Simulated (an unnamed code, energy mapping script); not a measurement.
## NaTiS2: exchange couplings from total energies

Aim: the exchange couplings of NaTiS2 from the energies of a few collinear orders, and the ordering temperature that they give.

Calculated with the unnamed code; LDA; plane waves, collinear spin, no spin–orbit coupling.

## (1) The starting structure

Symmetry: R-3m, No. 166, trigonal system. Conventional cell: a = 3.469 Å, b = 3.469 Å, c = 20.580 Å, α = 90.00°, β = 90.00°, γ = 120.00°. Nearest to Na lie 6 S at 2.98 Å. Nearest to Ti lie 6 S at 2.35 Å. Nearest to S lie 3 Ti at 2.35 Å and 3 Na at 2.98 Å. Farther neighbours and most contacts between anions are not listed.

A plain semilocal functional is the cheapest rung. It tends to spread open shells too far.

## (2) Order 1: parallel, cell A of 8 atoms

Each cell gets its own parallel run on the same mesh, so that most of the mesh error cancels in the differences.

The input, input.yaml:

```yaml
crystal:
  lattice:
    - [-3.469, 0.0, 0.0]
    - [0.0, 6.008484252, 0.0]
    - [1.7345, -1.001414042, -6.86]
  atoms:
    - { symbol: Na, position: [0.25, 0.75, 0.5] }
    - { symbol: Na, position: [0.75, 0.25, 0.5] }
    - { symbol: Ti, position: [0.0, 0.0, 0.0], spin: 1.0 }
    - { symbol: Ti, position: [0.5, 0.5, 0.0], spin: 1.0 }
    - { symbol: S, position: [0.589, 0.863, 0.178] }
    - { symbol: S, position: [0.089, 0.363, 0.178] }
    - { symbol: S, position: [0.911, 0.637, 0.822] }
    - { symbol: S, position: [0.411, 0.137, 0.822] }
magnetization:
  spin_polarized: true
kpoints:
  mp_grid: { grid: [8, 5, 8] }
hamiltonian:
  xc: lda
scf:
  occupations: { method: fermi_dirac, width: 0.05 }
output:
  eigenvalues: true
```

On the command line:

```sh
$ dft run input.yaml --threads 4 --pin off --max-ram 8192MiB --backend cpu --events-out ev --progress --plain --runs-dir out
```

Numbers of over 12 decimals in the logs are rounded to 6 here.

The log of the run:

```text
Engine: dft, aarch64-unknown-linux-gnu
Pseudopotentials: kind: paw
Pseudopotential: Na, paw, valence charge 9, recommended cutoff 420 eV (normal), Na.paw
Pseudopotential: Ti, paw, valence charge 12, recommended cutoff 420 eV (normal), Ti.paw
Pseudopotential: S, paw, valence charge 6, recommended cutoff 420 eV (normal), S.paw
Functional definition: SPW92
  exchange = slater_x
  correlation = pw_c
Crystal: 8 atoms, lattice volume = 142.986 Å³
Basis set: ecut = 420 eV, 2811 PW (Γ)
Bands: 42, of which v1, the nominal top of the filled ones, is band 33 counted from 1 (32 counted from 0)
Symmetry: 8 space group operations
Space group: R-3m (ITA 166), of the structure as read, at distance tolerance 5.2e-5 Å
Magnetic group: BNS 166.97 (UNI 1327), of the structure as read, at distance tolerance 5.2e-5 Å
k-points: 93 of 320
Non-local potential: Na, projectors of the file, l = 0: 3, l = 1: 2, l = 2: 1
Non-local potential: Ti, projectors of the file, l = 0: 3, l = 1: 2, l = 2: 3, l = 3: 1
Non-local potential: S, projectors of the file, l = 0: 2, l = 1: 2, l = 2: 2
PAW form: soft (Blöchl's): semilocal exchange-correlation on the pseudo side does not see the compensation charge
PAW frozen core: Na, regenerated for the run's functional, and the local potential with it (the file was generated under x = pbe(κ = 0.804, μ = 0.219515), c = pbe(β = 0.066725))
PAW frozen core: Ti, regenerated for the run's functional, and the local potential with it (the file was generated under x = pbe(κ = 0.804, μ = 0.219515), c = pbe(β = 0.066725))
PAW frozen core: S, regenerated for the run's functional, and the local potential with it (the file was generated under x = pbe(κ = 0.804, μ = 0.219515), c = pbe(β = 0.066725))
PAW one-centre angular grid: Na, 110 points (default); XC on 64 Gauss nodes
PAW one-centre angular grid: Ti, 590 points (default); XC on 64 Gauss nodes
PAW one-centre angular grid: S, 110 points (default); XC on 64 Gauss nodes
Initial density: superposition of atomic densities (chi_scale 0.1, normalization cell, long waves kept (reshape's long-wave potential 0.30 eV rms))
Starting moments: Σ|m| = 2 μB on 2 of 8 sites
Initial wavefunctions: pseudopotential atomic-orbital guess
Functional: x = slater, c = lda
SCF iter   1: F=—  HF=-11324.352193 eV  |F-HF|=—  |Δ(HF+E_count)|=         —  Δρ=4.12e-2 (↑4.12e-2 ↓2.59e-2)  dr2=5.18e0  dr2_m=7.57e-1  M=0.167 μB ∫|m|=0.285 μB  β_m=0.30  ethr=3.10e-3  ⟨swp⟩=6.2  Hψ=32579  notcnv=0
Mixer restart at iter 1: flushing history
preconditioner: auto → Kerker (q_TF=auto, 2.398 Å⁻¹)  [metal: Δε(μ)=0.002 eV  Ē_g=8.180 eV  σ=0.050 eV  W_gap=0.01  n_scr=34 (ndim 8)  ℏωp=18.1 eV  f_vac=0.000  D(μ)=5.06/eV (n_scr^D=40)]
spin=Collinear: Kerker preconditioning applied to the charge; magnetization (m = ρ↑ − ρ↓) channel mixes plain (no charge-response kernel on spin).
SCF iter   2: F=—  HF=-11322.960795 eV  |F-HF|=—  |Δ(HF+E_count)|=    1.39e0  Δρ=2.59e-2 (↑2.59e-2 ↓1.98e-2)  dr2=2.44e0  dr2_m=3.64e-1  M=0.207 μB ∫|m|=0.281 μB  β_m=0.56  ethr=3.10e-3  ⟨swp⟩=2.1  Hψ=10692  notcnv=0  defer=168
SCF iter   3: F=—  HF=-11322.377349 eV  |F-HF|=—  |Δ(HF+E_count)|=   5.83e-1  Δρ=7.09e-3 (↑4.91e-3 ↓7.09e-3)  dr2=2.76e-1  dr2_m=1.47e-2  M=0.175 μB ∫|m|=0.195 μB  β_m=0.77  ethr=3.10e-3  ⟨swp⟩=2.6  Hψ=14019  notcnv=0  defer=166
SCF iter   4: F=—  HF=-11322.392280 eV  |F-HF|=—  |Δ(HF+E_count)|=   1.49e-2  Δρ=1.58e-3 (↑1.51e-3 ↓1.58e-3)  dr2=1.87e-2  dr2_m=1.42e-4  M=0.074 μB ∫|m|=0.080 μB  β_m=0.88  ethr=4.17e-4  ⟨swp⟩=3.0  Hψ=13045  notcnv=0  defer=103
SCF iter   5: F=—  HF=-11322.390330 eV  |F-HF|=—  |Δ(HF+E_count)|=   1.95e-3  Δρ=9.20e-4 (↑9.20e-4 ↓6.98e-4)  dr2=6.63e-3  dr2_m=3.68e-5  M=0.033 μB ∫|m|=0.035 μB  β_m=0.94  ethr=2.84e-5  ⟨swp⟩=2.8  Hψ=13192  notcnv=0  defer=42
SCF iter   6: F=—  HF=-11322.391165 eV  |F-HF|=—  |Δ(HF+E_count)|=   8.35e-4  Δρ=3.62e-4 (↑2.37e-4 ↓3.62e-4)  dr2=7.68e-4  dr2_m=2.42e-5  M=0.020 μB ∫|m|=0.021 μB  β_m=0.88  ethr=1.00e-5  ⟨swp⟩=2.1  Hψ=12316  notcnv=0  defer=42
SCF iter   7: F=—  HF=-11322.391133 eV  |F-HF|=—  |Δ(HF+E_count)|=   3.12e-5  Δρ=1.48e-4 (↑1.48e-4 ↓1.10e-4)  dr2=1.44e-4  dr2_m=8.69e-6  M=0.011 μB ∫|m|=0.011 μB  β_m=0.94  ethr=1.16e-6  ⟨swp⟩=2.0  Hψ=13676  notcnv=0  defer=40
SCF iter   8: F=—  HF=-11322.391106 eV  |F-HF|=—  |Δ(HF+E_count)|=   2.72e-5  Δρ=5.67e-5 (↑5.67e-5 ↓3.89e-5)  dr2=1.88e-5  dr2_m=6.40e-7  M=0.004 μB ∫|m|=0.004 μB  β_m=0.97  ethr=2.18e-7  ⟨swp⟩=2.0  Hψ=12045  notcnv=0  defer=40
SCF iter   9: F=—  HF=-11322.391107 eV  |F-HF|=—  |Δ(HF+E_count)|=   6.41e-7  Δρ=2.15e-5 (↑2.15e-5 ↓1.09e-5)  dr2=2.57e-6  dr2_m=2.21e-7  M=0.002 μB ∫|m|=0.002 μB  β_m=0.98  ethr=2.84e-8  ⟨swp⟩=2.6  Hψ=12557  notcnv=0  defer=40
SCF iter  10: F=—  HF=-11322.391107 eV  |F-HF|=—  |Δ(HF+E_count)|=   1.63e-7  Δρ=4.33e-6 (↑4.33e-6 ↓2.76e-6)  dr2=1.27e-7  dr2_m=3.02e-9  M=0.000 μB ∫|m|=0.000 μB  β_m=0.99  ethr=3.89e-9  ⟨swp⟩=2.0  Hψ=9971  notcnv=0  defer=40
SCF iter  11: F=—  HF=-11322.391107 eV  |F-HF|=—  |Δ(HF+E_count)|=   2.50e-8  Δρ=7.94e-7 (↑7.94e-7 ↓7.92e-7)  dr2=6.27e-9  dr2_m=5.30e-11  M=0.000 μB ∫|m|=0.000 μB  β_m=1.00  ethr=1.93e-10  ⟨swp⟩=2.0  Hψ=10401  notcnv=0  defer=40
SCF iter  12: F=-11322.391107 eV  HF=-11322.391107 eV  |F-HF|=1.04e-10  |Δ(HF+E_count)|=  1.69e-10  Δρ=2.48e-7 (↑2.39e-7 ↓2.48e-7)  dr2=4.02e-10  dr2_m=7.07e-13  M=0.000 μB ∫|m|=0.000 μB  ethr=9.50e-12  ⟨swp⟩=2.1  Hψ=19779  notcnv=0
SCF 1 converged in 12 iterations: F = -11322.391107 eV  dr2 = 4.02e-10
  greatest PAW one-centre occupation: 0.999 electrons in one spin orbital (limit 2), on the Na atom at site 1 (counted from 0), in its partial waves of l = 0
the search or the solves at the SCF's close seem to have found levels that the self-consistency loop had missed (the run counts 3). By its estimate they hold under 1e-12 electrons; where the run keeps them, the occupations were computed again with them
WARN: the starting moments were not kept: the SCF closed with an absolute magnetisation of 1.2e-5 μB, where they sum to 2 μB in size (2 sites). That is at most 0.1 of that sum. Measured as dr2_m measures the in/out step, that magnetisation stands 2.7e-11 eV from none, at or under the dr2_threshold of 1.0e-7 eV: it is no larger than a step whose dr2_m would equal this threshold. The system may hold no moment; this SCF [...]
SCF converged after 12 iterations
Magnetization: 0.0000 μB (33.0000 up, 33.0000 down)
Absolute magnetization: 0.0000 μB (∫|ρ↑−ρ↓|, with the PAW one-centre terms)
Spin contamination: 0.0000 ħ² per cell (⟨S²⟩ above its minimum at these occupations)
Per-site moments (μB) at R_I (Å): [(5.850972288814167e-8, 1.229959), (5.8509722984032437e-8, 1.229959), (3.864327125476857e-6, 0.967605), (3.864327125520262e-6, 0.967605), (5.1673974292833665e-8, 0.967605), (5.1673974160947895e-8, 0.967605), (5.1673974258228186e-8, 0.967605), (5.167397424100661e-8, 0.967605)]
Free energy (F): -11322.391107 eV
Harris-Foulkes:  -11322.391107 eV  (|F-HF|=1.04e-10)
Internal energy: -11322.340532 eV  (E = F + TS)
E sigma→0 (E₀):  -11322.365820 eV
Entropy (-TS):   -0.050574 eV (-6.322 meV/atom)
Fermi energy:    8.791115 eV
--- Per-component energies (eV) ---
  E_band       = -773.208037
  E_kinetic    = 1234.742807
  E_local      = -5422.257804  (includes V_loc(G=0)·N_el)
  E_nonlocal   = 373.322221
  E_hartree    = 2096.343535
  E_xc         = -663.978809
  E_vxc        = -705.617567  (∫ρ·V_xc dr)
  E_paw        = -4762.994626  (= ΣΔE_a)
  E_vpaw       = -446.085277  (= ΣTr[D̂ρ^β])
  E_aug_tail   = 0.000169  (compensation charges beyond the density's cutoff)
  E_ewald      = -4179.064496
  E_core_change = 1.546471  (= ΣΔE_core)
  E_smearing   = -0.050574  (= −TS)
  E_closure    = 0.000000  (closes the sum)
  Σ components = -11322.391107   (vs F -11322.391107, Δ=0.00e0)
--- Band table (eV; the first three rows and the last of 186) ---
  k-point 0 ↑: bands = [... 29 lower, 6.3449, 7.4733, 7.4739, 8.4927, 8.6316, 8.6360, 8.8313, 9.6986, ... 5 higher]
  k-point 1 ↑: bands = [... 29 lower, 6.1280, 7.4693, 7.4699, 8.4613, 8.6322, 8.6366, 9.0293, 9.6989, ... 5 higher]
  k-point 2 ↑: bands = [... 29 lower, 5.7598, 7.4596, 7.4603, 8.3826, 8.6334, 8.6378, 9.4243, 9.6994, ... 5 higher]
  k-point 92 ↓: bands = [... 29 lower, 5.5243, 5.6673, 5.6699, 8.4019, 8.4983, 9.6945, 9.7036, 9.8993, ... 5 higher]
```

Elapsed: 23 s, on 4 threads of Arm Neoverse V2, shared host; peak memory 1 GiB.

No atom keeps a moment above 0.05 μB.

The run ends non-magnetic, not as typed: a moment turned or collapsed in the SCF or in the program's search for a lower state.

## (3) Order 2: parallel, cell B of 12 atoms

A new cell needs its own zero of energy.

The input, input.yaml:

```yaml
crystal:
  lattice:
    - [-3.469, 0.0, 0.0]
    - [0.0, -4.005656168, -6.86]
    - [1.7345, -5.00707021, 6.86]
  atoms:
    - { symbol: Na, position: [0.666666667, 0.833333333, 0.333333333] }
    - { symbol: Na, position: [0.0, 0.5, 0.0] }
    - { symbol: Na, position: [0.333333333, 0.166666667, 0.666666667] }
    - { symbol: Ti, position: [0.333333333, 0.666666667, 0.666666667], spin: 1.0 }
    - { symbol: Ti, position: [0.666666667, 0.333333333, 0.333333333], spin: 1.0 }
    - { symbol: Ti, position: [0.0, 0.0, 0.0], spin: 1.0 }
    - { symbol: S, position: [0.516, 0.21, 0.032] }
    - { symbol: S, position: [0.849333333, 0.876666667, 0.698666667] }
    - { symbol: S, position: [0.182666667, 0.543333333, 0.365333333] }
    - { symbol: S, position: [0.817333333, 0.456666667, 0.634666667] }
    - { symbol: S, position: [0.150666667, 0.123333333, 0.301333333] }
    - { symbol: S, position: [0.484, 0.79, 0.968] }
magnetization:
  spin_polarized: true
kpoints:
  mp_grid: { grid: [8, 4, 8] }
hamiltonian:
  xc: lda
scf:
  occupations: { method: fermi_dirac, width: 0.05 }
output:
  eigenvalues: true
```

The log of the run:

```text
[...]
Crystal: 12 atoms, lattice volume = 214.479 Å³
Basis set: ecut = 420 eV, 4223 PW (Γ)
Bands: 63, of which v1, the nominal top of the filled ones, is band 50 counted from 1 (49 counted from 0)
Symmetry: 12 space group operations
[...]
k-points: 78 of 256
[...]
Starting moments: Σ|m| = 3 μB on 3 of 12 sites
[...]
SCF iter   1: F=—  HF=-16986.520684 eV  |F-HF|=—  |Δ(HF+E_count)|=         —  Δρ=4.11e-2 (↑4.11e-2 ↓2.59e-2)  dr2=7.76e0  dr2_m=1.13e0  M=0.273 μB ∫|m|=0.439 μB  β_m=0.30  ethr=3.10e-3  ⟨swp⟩=6.0  Hψ=39461  notcnv=0
[...]
SCF iter  13: F=-16983.582631 eV  HF=-16983.582631 eV  |F-HF|=1.38e-10  |Δ(HF+E_count)|=  3.64e-10  Δρ=1.26e-7 (↑1.26e-7 ↓1.24e-7)  dr2=3.80e-10  dr2_m=3.06e-12  M=0.000 μB ∫|m|=0.000 μB  ethr=5.50e-12  ⟨swp⟩=6.8  Hψ=35099  notcnv=0
SCF 1 converged in 13 iterations: F = -16983.582631 eV  dr2 = 3.80e-10
[...]
SCF converged after 13 iterations
Magnetization: 0.0000 μB (49.5000 up, 49.5000 down)
Absolute magnetization: 0.0000 μB (∫|ρ↑−ρ↓|, with the PAW one-centre terms)
[...]
Per-site moments (μB) at R_I (Å): [(1.1024767326199236e-7, 1.229959), (1.1024767325142736e-7, 1.229959), (1.1024767317818046e-7, 1.229959), (6.316032694356055e-6, 0.967605), (6.316032694339028e-6, 0.967605), (6.316032694449246e-6, 0.967605), (9.008456697652088e-8, 0.967605), (9.00845669317858e-8, 0.967605), (9.008456698230493e-8, 0.967605), (9.008456689606233e-8, 0.967605), (9.008456698843666e-8, 0.967605), (9.008456696977656e-8, 0.967605)]
Free energy (F): -16983.582631 eV
[...]
Internal energy: -16983.503226 eV  (E = F + TS)
E sigma→0 (E₀):  -16983.542929 eV
Entropy (-TS):   -0.079406 eV (-6.617 meV/atom)
Fermi energy:    8.791213 eV
[...]
--- Band table (eV; the first three rows and the last of 156) ---
  k-point 0 ↑: bands = [... 46 lower, 7.4748, 7.4754, 8.2786, 8.2786, 8.6340, 8.6385, 8.8320, 9.7471, ... 9 higher]
  k-point 1 ↑: bands = [... 46 lower, 7.2932, 7.3820, 8.2665, 8.3337, 8.6961, 8.7272, 8.8970, 9.7364, ... 9 higher]
  k-point 2 ↑: bands = [... 46 lower, 6.8612, 7.1662, 8.2683, 8.4425, 8.7578, 8.9399, 9.1001, 9.6848, ... 9 higher]
  k-point 77 ↓: bands = [... 46 lower, 5.5823, 5.9151, 8.6133, 8.6133, 9.0608, 9.4743, 9.7117, 9.7117, ... 9 higher]
```

It took 46 s on 4 threads; peak memory 1.6 GiB; 3 min of CPU time.

No atom keeps a moment above 0.05 μB.

The run ends non-magnetic, not as typed: a moment turned or collapsed in the SCF or in the program's search for a lower state.

[end of part 1 of 2]

[Logs and program files are shortened in this print: banners, set-up blocks, solver, clock and traceback lines can be left out without a mark of their own.]

[Logs are printed without paths, hosts, clocks, repeated set-up lines and the standing remarks that a program may print on its own settings, such as how far it seeks lower states.]

[Hosts, paths, dates, database ids (printed as entryN), source tags and the programs' standing remarks are cut or masked in the printed files.]

[Where a cell is said to come from a database of computed structures, the database is the Materials Project.]
